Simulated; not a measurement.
# ZrB2 (P6/mmm): in-plane stress against strain, fitted and tested on a withheld row

System: ZrB2 (P6/mmm), 2 B and 1 Zr in the cell. From the study “ZrB2 (P6/mmm): modes against biaxial strain in the (0001) plane, that of a and b”.

Method: DFT PBEsol, scalar-relativistic, plane waves, PAW; PAW set soft_1. Settings shared by all rows: cutoff 420 eV, 15×15×12 k-mesh. The PAW files were made for PBE; the program adapts parts of them to the functional of the run, but their partial waves stay those of PBE, an approximation that was not tested in this session. Only the zone centre was solved, so an instability at another wavevector cannot show here.

Stress is positive in compression; energies are extrapolated to zero smearing, and E0 is that at rest; the edges not held and the atoms are relaxed in each cell; all runs use 15×15×12 k points and Methfessel-Paxton smearing of 0.2 eV.

The table, with one value held back:

```
strain (%)  in-plane stress (GPa)
        -4                  26.26
        -3                  19.05
        -2                  12.25
        -1                   5.91
         0                   0.00
         1                  -5.52
         2                 -10.62
         3                 -15.33
         4                      ?
```

Q: Fit the rows given and predict the in-plane stress at strain = 4 %.

**Law.** Hooke's law makes the stress proportional to the strain at first, and higher-order elasticity bends the line, so a cubic is fitted; stress is positive in compression. In symbols, σ = c0 + c1 x + c2 x² + c3 x³, x in %, with in-plane stress in GPa.

**Fit.** Least squares on 8 rows gives c0 = -0.0085714, c1 = -5.7132, c2 = 0.20702 and c3 = -0.0016667.

```csv
strain (%),computed,fit,computed − fit
-4,26.26,26.263,-0.003
-3,19.05,19.039,0.011
-2,12.25,12.259,-0.009
-1,5.91,5.913,-0.003
0,0.00,-0.009,0.009
1,-5.52,-5.516,-0.004
2,-10.62,-10.620,0.000
3,-15.33,-15.330,0.000
```

The slope at zero strain gives a biaxial modulus of −100 c1 = 571 GPa in the (0001) plane, that of a and b.

**Prediction.** At strain = 4 % the law predicts -19.656 GPa. The computed value is -19.72 GPa, 0.064 below the prediction (0.3 % of it). The row lies beyond the fitted rows, so this is an extrapolation. The miss is 10 times the rms residual of the fit, 0.006.

Measured cost of this study's runs, whether or not they are used above (PBEsol, ZrB2, 3 atoms, k-mesh 15×15×12, cutoff 420 eV), all on 4 threads of AMD EPYC 9R14 (Zen 4), shared host:

| run | runs | wall time |
| --- | --- | --- |
| cell relaxation | 10 | 2.2 to 5 s each |
| DFPT phonons | 9 | 11 to 13 s each |

[Logs are printed without paths, hosts, clocks, repeated set-up lines and the standing remarks that a program may print on its own settings, such as how far it seeks lower states.]

[Hosts, paths, dates, database ids (printed as entryN), source tags and the programs' standing remarks are cut or masked in the printed files.]
